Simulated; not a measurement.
# Si_Y in Y2S3 (Pnma), charge +1, part 2 of 2

How does the lattice of Y2S3 (Pnma) respond to Si_Y at charge +1, and which states lie at the filling edge? The model is a cell of 60 host atoms with 1 Y taken out and 1 Si put in.

Plane-wave PAW DFT, PBEsol; relaxation and single points of a defect supercell at fixed charge in a uniform background.

So far. Step 3 (Single point on the relaxed structure): Under PBEsol at one point at (¼, ¼, ¼), the highest filled state is spread over 31 of 60 atoms, and the lowest empty one, 1.08 eV above it, is spread over 50 of 60 atoms.

## Step 4: Another attempt

The same state is set up once more, with less care.

qp1.try0/input.yaml reads:

```yaml
crystal:
  lattice:
    - [10.5385497, 0.0, 0.0]
    - [0.0, 11.48603221, 0.0]
    - [0.0, 0.0, 10.2840407]
  atoms:
    - { symbol: "Y", position: [0.48892069, 0.07869585, 0.17989487] }
    - { symbol: "Y", position: [0.98601707, 0.08551905, 0.3145974] }
    - { symbol: "Y", position: [0.51913909, 0.24492098, 0.82779514] }
    - { symbol: "Y", position: [0.00643818, 0.25215252, 0.68459212] }
    - { symbol: "Y", position: [0.69401941, 0.24837833, 0.49573208] }
    - { symbol: "Y", position: [0.19131309, 0.2531129, 0.00736991] }
    - { symbol: "Y", position: [0.30205433, 0.07987437, 0.49551265] }
    - { symbol: "Y", position: [0.80896936, 0.08398949, 0.99713822] }
    - { symbol: S, position: [0.54323466, 0.08500838, 0.62446732] }
    - { symbol: S, position: [0.04988725, 0.08660715, 0.86890188] }
    - { symbol: S, position: [0.42983296, 0.28409446, 0.40572523] }
    - { symbol: S, position: [0.95450666, 0.25074035, 0.12705098] }
    - { symbol: S, position: [0.620502, 0.25101656, 0.0667663] }
    - { symbol: S, position: [0.11553883, 0.24539907, 0.44772984] }
    - { symbol: S, position: [0.3768421, 0.08196336, 0.94056013] }
    - { symbol: S, position: [0.87510513, 0.0835703, 0.55662567] }
    - { symbol: S, position: [0.72070202, 0.08522649, 0.30190925] }
    - { symbol: S, position: [0.2318676, 0.08617863, 0.20141141] }
    - { symbol: S, position: [0.28533425, 0.24947, 0.69761784] }
    - { symbol: S, position: [0.77317084, 0.25057433, 0.80695892] }
    - { symbol: "Y", position: [0.48501554, 0.42321498, 0.19172458] }
    - { symbol: "Y", position: [0.99608616, 0.41804375, 0.31855134] }
    - { symbol: "Y", position: [0.51681446, 0.58531287, 0.81751424] }
    - { symbol: "Y", position: [0.00601292, 0.58162916, 0.680084] }
    - { symbol: "Y", position: [0.69221322, 0.59038209, 0.48433661] }
    - { symbol: "Y", position: [0.18870074, 0.58249788, 0.01099481] }
    - { symbol: Si, position: [0.36777437, 0.38577901, 0.58093727] }
    - { symbol: "Y", position: [0.80923405, 0.41817451, 1.00243974] }
    - { symbol: S, position: [0.56267939, 0.41369056, 0.64001074] }
    - { symbol: S, position: [0.04830604, 0.41861764, 0.8700286] }
    - { symbol: S, position: [0.45835822, 0.59075399, 0.36745953] }
    - { symbol: S, position: [0.95273789, 0.58481632, 0.12751016] }
    - { symbol: S, position: [0.62297917, 0.58464928, 0.05695616] }
    - { symbol: S, position: [0.11134452, 0.59278838, 0.44063164] }
    - { symbol: S, position: [0.38285259, 0.41739122, 0.94427042] }
    - { symbol: S, position: [0.87464491, 0.41710046, 0.55622468] }
    - { symbol: S, position: [0.72761109, 0.41531075, 0.30136919] }
    - { symbol: S, position: [0.22346601, 0.41774182, 0.19233576] }
    - { symbol: S, position: [0.29184427, 0.54679972, 0.66058367] }
    - { symbol: S, position: [0.77345772, 0.58318066, 0.80241821] }
    - { symbol: "Y", position: [0.48917646, 0.7505983, 0.18098753] }
    - { symbol: "Y", position: [0.98467488, 0.75404064, 0.3124442] }
    - { symbol: "Y", position: [0.50798908, 0.915318, 0.80744022] }
    - { symbol: "Y", position: [0.0089863, 0.91662051, 0.68445256] }
    - { symbol: "Y", position: [0.69008584, 0.91819708, 0.49804987] }
    - { symbol: "Y", position: [0.19157184, 0.91717958, 0.00069283] }
    - { symbol: "Y", position: [0.30574578, 0.74599233, 0.487152] }
    - { symbol: "Y", position: [0.80933145, 0.75061852, 0.99508693] }
    - { symbol: S, position: [0.54266861, 0.74787813, 0.62313971] }
    - { symbol: S, position: [0.05070696, 0.74657835, 0.86731846] }
    - { symbol: S, position: [0.45410538, 0.91909605, 0.3707241] }
    - { symbol: S, position: [0.95492553, 0.91963601, 0.12089063] }
    - { symbol: S, position: [0.6177305, 0.91847306, 0.05051829] }
    - { symbol: S, position: [0.11638755, 0.91791662, 0.44167852] }
    - { symbol: S, position: [0.37458925, 0.74519208, 0.93519841] }
    - { symbol: S, position: [0.87398511, 0.75282037, 0.55561785] }
    - { symbol: S, position: [0.72774614, 0.75659661, 0.29583193] }
    - { symbol: S, position: [0.22862948, 0.75494503, 0.19763237] }
    - { symbol: S, position: [0.27046403, 0.91395807, 0.6913056] }
    - { symbol: S, position: [0.77104302, 0.91754487, 0.80100881] }
  host:
    repeats: [1, 3, 1]
    atoms:
      - { symbol: "Y", position: [0.48953918, 0.25, 0.18703628] }
      - { symbol: "Y", position: [0.98953918, 0.25, 0.31296372] }
      # ... 18 more atoms of the perfect host
total_charge: 1
basis:
  ecutwfc: 420
  xc_grid: 2
hamiltonian:
  xc: pbesol
kpoints:
  mp_grid: { grid: [1, 1, 1], shift: [0.25, 0.25, 0.25] }
scf:
  occupations: { method: fermi_dirac, width: 0.3 }
  n_extra_bands: 0
  max_iter: 80
output:
  forces: true
  eigenvalues: true
  charged_corrections:
    epsilon: [8.76, 8.51, 9.09]
    static_epsilon: [17.61, 17.53, 18.94]
    defect_position: [0.308155, 0.416667, 0.504586]
```

Started as:

```console
dft run input.yaml --threads 4 --pin off --max-ram 6594MiB --backend cpu --events-out ev --progress --plain --runs-dir out
```

Wall time 0.06 s (4 threads of AMD EPYC 9R45, shared host); peak memory 0.11 GiB.

The input was rejected at the start.

The program's message: “Error: inconsistent input (scf.n_extra_bands, scf.occupations.method): n_bands = 236 leaves no empty band above the 236 bands per channel that the deck's 472 electrons occupy, and the occupations sear …”

The fault put into the input: too few bands.

What was changed: scf.n_extra_bands = 0 and scf.occupations = {"method": "fermi_dirac", "width": 0.3} (was {"method": "fixed"}).

## Step 5: One more run at this charge

The same structure is run with another model, to see what that does to the forces and levels; the change is named below.

qp1.try1/input.yaml, as its differences from qp1.try0/input.yaml of step 4:

```diff
@@ -77,3 +77,3 @@
 hamiltonian:
-  xc: pbesol
+  xc: rpbe
 kpoints:
@@ -81,5 +81,5 @@
 scf:
-  occupations: { method: fermi_dirac, width: 0.3 }
-  n_extra_bands: 0
-  max_iter: 80
+  occupations: { method: fixed }
+  initial_density: { chi_scale: 0.0 }
+  max_iter: 100
 output:
```

Wall time 8.4 s (4 threads); peak memory 2.1 GiB; 31 s of CPU time.

The change under test: scf.initial_density.chi_scale = 0.0 and hamiltonian.xc = "rpbe" (was "pbesol"). Keys that steer the run, such as step limits, occupations and the start, can differ too, as the input shows.

With another functional, other potentials or another cell content the total energies don't compare. The largest force component is 0.080 eV/Å, against 0.017 at the end of the first run.

From the caveats of place-levels on the PBEsol run of this state at one point at (¼, ¼, ¼), each cut to its opening words:

- charge +1: how wide its charge is, is not read beside other atoms or cores, and a band state would take no correction
- charge +1: the far atoms show a dipole or second moment of the defect's charge, for which the correction takes or leaves out 0.065 eV: further moments aren't read, and [...]
- charge +1: its displacements don't fall off away from the defect: farther atoms stand 0.059 Å off the host's places

## Step 6: Summary of results

| Item | Value |
| --- | --- |
| charge | +1 |
| total moment | none, the run has no spin polarisation |
| energy gained in the first finished relaxation of this state as set up | 3.09 eV, from the randomly displaced start |
| largest displacement from the ideal sites | 1.08 Å |
| neighbours of Si27 | S 2.16, S 2.17, S 2.18, S 2.24, S 3.36, S 3.40, Y 3.41 Å |
| correction by place-levels, image charge and alignment (PBEsol) | -0.08 eV |
| move of Si27 off its site | 1.08 Å |
| highest filled state at the first k-point | spread over 31 of 60 atoms |
| lowest empty state at the first k-point | 1.08 eV above it, spread over 50 of 60 atoms |

In words: At charge +1 the cell relaxes by 3.09 eV from its start (a figure that depends in part on that start) in its first finished relaxation; after the last one (PBEsol) atoms stand up to 1.08 Å from the ideal sites; at the first k-point the highest filled state is spread over 31 of 60 atoms and the lowest empty one lies 1.08 eV above it. place-levels (PBEsol) holds charge +1 at 0 μB, and puts (+1/0) at 0.39 eV above the valence top, with a gap of 0.43 eV. The energy fell by 3.089 eV from the randomly displaced start; against the sites as typed, Si27 ends farthest off, by 1.08 Å, once the mean shift is taken out. Si27 ends 1.09 Å from where it was put, so the defect's name tells the start alone. Limits: one k-point off the zone centre stands for the whole zone; PBEsol makes the gap too small and tends to spread out bound carriers.

[Logs are printed without paths, hosts, clocks, repeated set-up lines and the standing remarks that a program may print on its own settings, such as how far it seeks lower states.]

[Hosts, paths, dates, database ids (printed as entryN), source tags and the programs' standing remarks are cut or masked in the printed files.]

[A defect's name tells the site on which it was built; relaxed atoms can leave that site.]

[For some hosts the program warned that the k-mesh of the response run may be too coarse for force constants and the static dielectric constant; such warnings are not shown here.]
